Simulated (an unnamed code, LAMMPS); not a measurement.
# Molecular dynamics of glassy 73SiO2-12SrO-7K2O-7P2O5 (mol %) (130 atoms)

How do the atoms of glassy 73SiO2-12SrO-7K2O-7P2O5 (mol %) (130 atoms) move, and what local order do they keep?

Method: Kohn-Sham DFT, PBE, PAW (set soft_2), plane waves, in the unnamed code.

### Step 1. The structure

The cell holds 130 atoms: 30 Si, 5 Sr, 6 K, 6 P and 83 O. Its edges and angles: a = 12.442 Å, b = 12.442 Å, c = 12.442 Å, α = 90.0°, β = 90.0°, γ = 90.0°. 130 atoms (30 Si, 5 Sr, 6 K, 6 P, 83 O) placed at random at 2.55 g/cm³, melted at 4000 K for 10 ps at fixed volume with the Morse and Coulomb pair potential with partial charges (Pedone, Malavasi, Menziani, Cormack and Segre, J. Phys. Chem. B 110, 11780 (2006)). Quenched from 4000 K to 300 K at 50 K/ps and fixed volume, held 10 ps at zero pressure, then minimised at fixed cell.

Limits known from the start: The quench rate of 50 K/ps is many orders above laboratory rates, so the cell is likely richer in defects and strain than a real sample. The starting topology of bonds comes from the classical model, and needn't be the one that DFT or experiment would give. Sampling is at Γ alone, for a cell whose shortest periodic width is 12 Å.

### Step 2. The classical run that made the cell

A classical potential supplies the starting structure, since it reaches far longer times than DFT.

This step: classical MD, Morse and Coulomb pair potential with partial charges (Pedone, Malavasi, Menziani, Cormack and Segre, J. Phys. Chem. B 110, 11780 (2006)) (LAMMPS 22 Jul 2025 - Update 4).

File in.lmp:

```
# melt-quench of Si30Sr5K6P6O83
units metal
atom_style charge
boundary p p p
region box block 0 12.5378 0 12.5378 0 12.5378
create_box 5 box
mass 1 28.0850   # Si
mass 2 87.6200   # Sr
mass 3 39.0983   # K
mass 4 30.9738   # P
mass 5 15.9990   # O
create_atoms 1 random 30 96798 NULL overlap 1.5 maxtry 2000
create_atoms 2 random 5 96805 NULL overlap 1.5 maxtry 2000
create_atoms 3 random 6 96812 NULL overlap 1.5 maxtry 2000
create_atoms 4 random 6 96819 NULL overlap 1.5 maxtry 2000
create_atoms 5 random 83 96826 NULL overlap 1.5 maxtry 2000
pair_style hybrid/overlay pedone 5.5 coul/long 8.0
pair_coeff * * coul/long
pair_coeff 1 5 pedone 0.340554 2.006700 2.100000 1   # Si-O
pair_coeff 2 5 pedone 0.019623 1.886000 3.328330 3   # Sr-O
pair_coeff 3 5 pedone 0.011612 2.062605 3.305308 5   # K-O
pair_coeff 4 5 pedone 0.831326 2.585833 1.800790 1   # P-O
pair_coeff 5 5 pedone 0.042395 1.379316 3.618701 22   # O-O
set type 1 charge 2.4
set type 2 charge 1.2
set type 3 charge 0.6
set type 4 charge 3
set type 5 charge -1.2
kspace_style pppm 1.0e-4
neigh_modify delay 0 every 1 check yes
thermo_style custom step time temp pe press density
thermo_modify norm yes
timestep 0.002
thermo 100
# [... 18 lines left out ...]
thermo 1666
fix md all npt temp 300 300 0.2 iso 0 0 2
run 5000 post no
unfix md
thermo 100
min_style cg
minimize 0 1e-3 2000 20000
write_dump all custom glass.dump id type xs ys zs modify sort id
```

On the command line:

```sh
$ lmp -in in.lmp -log none -nocite
```

Numbers of over 12 decimals in the logs are rounded to 6 here.

Output:

```text
LAMMPS (22 Jul 2025 - Update 4)
Created orthogonal box = (0 0 0) to (12.5378 12.5378 12.5378)
Created 30 atoms
Created 5 atoms
Created 6 atoms
Created 6 atoms
Created 83 atoms
PPPM initialization ...
  G vector (1/distance) = 0.38995364
  grid = 15 15 15
  estimated relative force accuracy = 4.166625e-05
   Step          Time           Temp          PotEng         Press         Density
         0   0              0             -3.8571548      517838.54      2.5520211
        99   0.198          0             -16.552657     -27009.35       2.5520211
Minimization stats:
[... 38 lines left out ...]
     46648   93.296         335.20749     -16.715627     -5374.1134      2.6039793
     48000   96             361.26424     -16.716728     -1682.0869      2.6114423
   Step          Time           Temp          PotEng         Press         Density
     48000   96             361.26424     -16.716729     -1682.5443      2.6114423
     48026   96.052         361.26424     -16.756555     -373.86891      2.6114423
Minimization stats:
  Stopping criterion = linesearch alpha is zero
  Energy initial, next-to-last, final =
     -16.7167286659014  -16.7565545238405  -16.7565545238405
  Force two-norm initial, final = 16.187136 0.59603191
  Iterations, force evaluations = 26 85
```

### Step 3. Single point at the start

A single point comes first, to see the forces before anything moves.

File input.yaml:

```yaml
crystal:
  lattice:
    - [12.44197, 0.0, 0.0]
    - [0.0, 12.44197, 0.0]
    - [0.0, 0.0, 12.44197]
  atoms:
    - { symbol: Si, position: [0.679, 0.64884, 0.37488] }
    - { symbol: Si, position: [0.72286, 0.28516, 0.11365] }
    - { symbol: Si, position: [0.04865, 0.19834, 0.8714] }
    - { symbol: Si, position: [0.74646, 0.10106, 0.75254] }
    - { symbol: Si, position: [0.70398, 0.99732, 0.96027] }
    - { symbol: Si, position: [0.58579, 0.87887, 0.38844] }
    - { symbol: Si, position: [0.30744, 0.09506, 0.58724] }
    - { symbol: Si, position: [0.66802, 0.58059, 0.9741] }
    - { symbol: Si, position: [0.81514, 0.29821, 0.87136] }
    - { symbol: Si, position: [0.78348, 0.50808, 0.18735] }
    - { symbol: Si, position: [0.05461, 0.27889, 0.44574] }
    - { symbol: Si, position: [0.08286, 0.03528, 0.03773] }
    - { symbol: Si, position: [0.51354, 0.40888, 0.88183] }
    - { symbol: Si, position: [0.19106, 0.87387, 0.39565] }
    - { symbol: Si, position: [0.07787, 0.68002, 0.27955] }
    - { symbol: Si, position: [0.85755, 0.07673, 0.1494] }
    - { symbol: Si, position: [0.90908, 0.65693, 0.46607] }
    - { symbol: Si, position: [0.52349, 0.18335, 0.00773] }
    - { symbol: Si, position: [0.55156, 0.80161, 0.99193] }
    - { symbol: Si, position: [0.77342, 0.04584, 0.37996] }
    - { symbol: Si, position: [0.43735, 0.87868, 0.20165] }
    - { symbol: Si, position: [0.13068, 0.37083, 0.04197] }
    - { symbol: Si, position: [0.10253, 0.95677, 0.61366] }
    - { symbol: Si, position: [0.02819, 0.43926, 0.25333] }
    - { symbol: Si, position: [0.18509, 0.29164, 0.67132] }
    - { symbol: Si, position: [0.50846, 0.5281, 0.52318] }
    - { symbol: Si, position: [0.51199, 0.10244, 0.6994] }
    - { symbol: Si, position: [0.21781, 0.11289, 0.34772] }
    - { symbol: Si, position: [0.91484, 0.11239, 0.56308] }
    - { symbol: Si, position: [0.31537, 0.08682, 0.1304] }
    - { symbol: Sr, position: [0.77737, 0.53917, 0.68266] }
    - { symbol: Sr, position: [0.9231, 0.57905, 0.91846] }
    [... 92 atom lines left out ...]
    - { symbol: O, position: [0.0569, 0.85697, 0.68685] }
    - { symbol: O, position: [0.60185, 0.23867, 0.10581] }
    - { symbol: O, position: [0.09372, 0.55305, 0.26345] }
    - { symbol: O, position: [0.22102, 0.00717, 0.63956] }
    - { symbol: O, position: [0.14213, 0.68162, 0.67944] }
    - { symbol: O, position: [0.54504, 0.40349, 0.56735] }
kpoints:
  mp_grid: { grid: [1, 1, 1] }
hamiltonian:
  xc: pbe
scf:
  occupations: { method: fermi_dirac, width: 0.025 }
output:
  forces: true
```

On the command line:

```sh
$ dft run input.yaml --threads 4 --pin off --max-ram 8192MiB --backend cpu --events-out ev --progress --plain --runs-dir out
```

Output:

```text
Engine: dft, aarch64-unknown-linux-gnu
Pseudopotentials: kind: paw
Pseudopotential: Si, paw, valence charge 4, recommended cutoff 420 eV (normal), Si.paw
Pseudopotential: Sr, paw, valence charge 10, recommended cutoff 420 eV (normal), Sr.paw
Pseudopotential: K, paw, valence charge 9, recommended cutoff 420 eV (normal), K.paw
Pseudopotential: P, paw, valence charge 5, recommended cutoff 420 eV (normal), P.paw
Pseudopotential: O, paw, valence charge 6, recommended cutoff 420 eV (normal), O.paw
[... 5 lines on functional and potentials left out ...]
Crystal: 130 atoms, lattice volume = 1926.050 Å³
Basis set: ecut = 420 eV, 37561 PW (Γ), exchange–correlation on 180×180×180 points (8 copies of the dense FFT grid, shifted against one another)
Bands: 506, of which v1, the nominal top of the filled ones, is band 376 counted from 1 (375 counted from 0)
Symmetry: 1 space group operations
Space group: P1 (ITA 1), of the structure as read, at distance tolerance 1.2e-4 Å
k-points: 1
[... 11 lines on functional and potentials left out ...]
Initial density: superposition of atomic densities (neutral atoms: chi_scale 0, normalization atom), corrected by the library's trained network
Initial wavefunctions: pseudopotential atomic-orbital guess
Functional: x = pbe(κ = 0.804, μ = 0.219515), c = pbe(β = 0.066725)
SCF iter   1: F=—  HF=-97778.927210 eV  |F-HF|=—  |Δ(HF+E_count)|=         —  Δρ=2.39e-3  dr2=1.61e-1  ethr=1.77e-3  ⟨swp⟩=8.0  Hψ=2832  notcnv=0  defer=111
preconditioner: auto → Resta (q_TF=auto, 2.332 Å⁻¹)  ε∞=3.0  [insulator: Δε(μ)=3.069 eV  Ē_g=16.003 eV  σ=0.025 eV  W_gap=1.00  n_scr=436 (ndim 8)  ℏωp=22.9 eV  f_vac=0.172  D(μ)=0.00/eV (n_scr^D=0)  ε∞_Penn≈3.0]
SCF iter   2: F=—  HF=-97778.905037 eV  |F-HF|=—  |Δ(HF+E_count)|=   2.22e-2  Δρ=1.20e-3  dr2=3.54e-2  ethr=2.14e-5  ⟨swp⟩=3.0  Hψ=918  notcnv=0  defer=125
SCF iter   3: F=—  HF=-97778.905082 eV  |F-HF|=—  |Δ(HF+E_count)|=   4.57e-5  Δρ=5.24e-4  dr2=1.02e-2  ethr=4.70e-6  ⟨swp⟩=3.0  Hψ=683  notcnv=0  defer=55
automatic band count: iteration 3 solves 436 bands in place of 506: the levels show a gap, and the empty bands left out lie too high to hold charge; the band table lists the bands solved (type scf.n_extra_bands for more)
SCF iter   4: F=—  HF=-97778.903813 eV  |F-HF|=—  |Δ(HF+E_count)|=   1.27e-3  Δρ=2.12e-4  dr2=1.06e-3  ethr=1.36e-6  ⟨swp⟩=3.0  Hψ=707  notcnv=0  defer=55
SCF iter   5: F=—  HF=-97778.903792 eV  |F-HF|=—  |Δ(HF+E_count)|=   2.17e-5  Δρ=1.19e-4  dr2=2.49e-4  ethr=1.41e-7  ⟨swp⟩=3.0  Hψ=721  notcnv=0  defer=55
SCF iter   6: F=—  HF=-97778.903759 eV  |F-HF|=—  |Δ(HF+E_count)|=   3.25e-5  Δρ=3.33e-5  dr2=1.94e-5  ethr=3.31e-8  ⟨swp⟩=3.0  Hψ=745  notcnv=0  defer=55
SCF iter   7: F=—  HF=-97778.908385 eV  |F-HF|=—  |Δ(HF+E_count)|=   4.63e-3  Δρ=1.61e-5  dr2=4.40e-6  ethr=2.58e-9  ⟨swp⟩=3.0  Hψ=847  notcnv=0  defer=55
SCF iter   8: F=—  HF=-97778.908386 eV  |F-HF|=—  |Δ(HF+E_count)|=   9.88e-7  Δρ=6.16e-6  dr2=6.69e-7  ethr=5.85e-10  ⟨swp⟩=3.0  Hψ=743  notcnv=0  defer=55
SCF iter   9: F=-97778.908386 eV  HF=-97778.908386 eV  |F-HF|=2.70e-8  |Δ(HF+E_count)|=   2.59e-7  Δρ=1.81e-6  dr2=6.88e-8  ethr=1.33e-11  ⟨swp⟩=4.0  Hψ=1717  notcnv=0
SCF 1 converged in 9 iterations: F = -97778.908386 eV  dr2 = 6.88e-8
  greatest PAW one-centre occupation: 0.988 electrons in one spin orbital (limit 2), on the K atom at site 40 (counted from 0), in its partial waves of l = 0
SCF converged after 9 iterations
Free energy (F): -97778.908386 eV
Harris-Foulkes:  -97778.908386 eV  (|F-HF|=2.70e-8)
Internal energy: -97778.908386 eV  (E = F + TS)
E sigma→0 (E₀):  -97778.908386 eV
Fermi energy:    5.780077 eV
--- Per-component energies (eV) ---
  E_band       = -4080.148398
  E_kinetic    = 19411.163850
  E_local      = -53637.883870  (includes V_loc(G=0)·N_el)
  E_nonlocal   = 5985.153051
  E_hartree    = 19602.271286
  E_xc         = -9904.260087
  E_vxc        = -11484.732118  (∫ρ·V_xc dr)
  E_paw        = -50168.180329  (= ΣΔE_a)
  E_vpaw       = -3558.605048  (= ΣTr[D̂ρ^β])
  E_aug_tail   = 0.212806  (compensation charges beyond the density's cutoff)
  E_ewald      = -29067.385093
  E_smearing   = -0.000000  (= −TS)
  E_closure    = 0.000000  (closes the sum)
  Σ components = -97778.908386   (vs F -97778.908386, Δ=0.00e0)
--- Forces (eV/Å), atoms counted from 1 ---
  atom   1  Si     0.46551355     0.56939337     1.67876821
  atom   2  Si     0.85969479    -1.04380333    -2.62604414
  atom   3  Si    -0.03005352     1.66813591     1.05494349
  atom   4  Si    -1.59449223     1.53940530     1.00299803
  atom   5  Si    -0.99479281     2.15916609     0.51364529
  atom   6  Si    -1.54003946    -1.55163744    -0.54251012
  atom   7  Si    -1.47624433     0.36490651    -0.05644723
  atom   8  Si    -0.54513363    -0.45096420    -0.38464135
  atom   9  Si     0.20445866    -1.86674661     0.51518844
  atom  10  Si     0.67578039    -0.55307117    -0.35293874
  atom  11  Si     1.49709273    -1.56378506     0.89587853
  atom  12  Si    -1.13785271    -0.60537016    -0.39613353
  atom  13  Si     1.04413594    -0.53191937    -0.41414726
  atom  14  Si     1.02833898     0.48195955     1.66014277
[...]
atom 129  O      1.17768318    -0.61503670     0.15188768
  atom 130  O     -1.40658486    -0.25352223    -1.75289832
  max |Σ_I F_I| component: 4.51e-5 eV/Å
```

Wall time 32 s (4 threads of Arm Neoverse V1, shared host); peak memory 2.8 GiB; 2.1 min of CPU time.

Numbers from this run:

- free energy: -97778.9084 eV
- free energy per atom: -752.1454 eV/atom
- SCF cycles: 9
- r.m.s. force component: 0.9905 eV/Å
- longest force: 3.928 eV/Å
- Fermi energy: 5.78 eV

The r.m.s. force component of 0.99 eV/Å sets the starting point.

Length of the force by element:

```csv
element,coordination,atoms,mean length of the force (eV/Å),spread,least,most
K,all,6,0.410,0.206,0.195,0.757
O,all,83,1.50,0.693,0.276,3.36
P,all,6,2.43,0.959,0.813,3.93
Si,all,30,1.72,0.648,0.559,2.95
Sr,all,5,1.48,0.513,1.08,2.34
```

(Part 1 of 3 ends here.)

[Logs are printed without paths, hosts, clocks, repeated set-up lines and the standing remarks that a program may print on its own settings, such as how far it seeks lower states.]

[Hosts, paths, dates, database ids (printed as entryN), source tags and the programs' standing remarks are cut or masked in the printed files.]
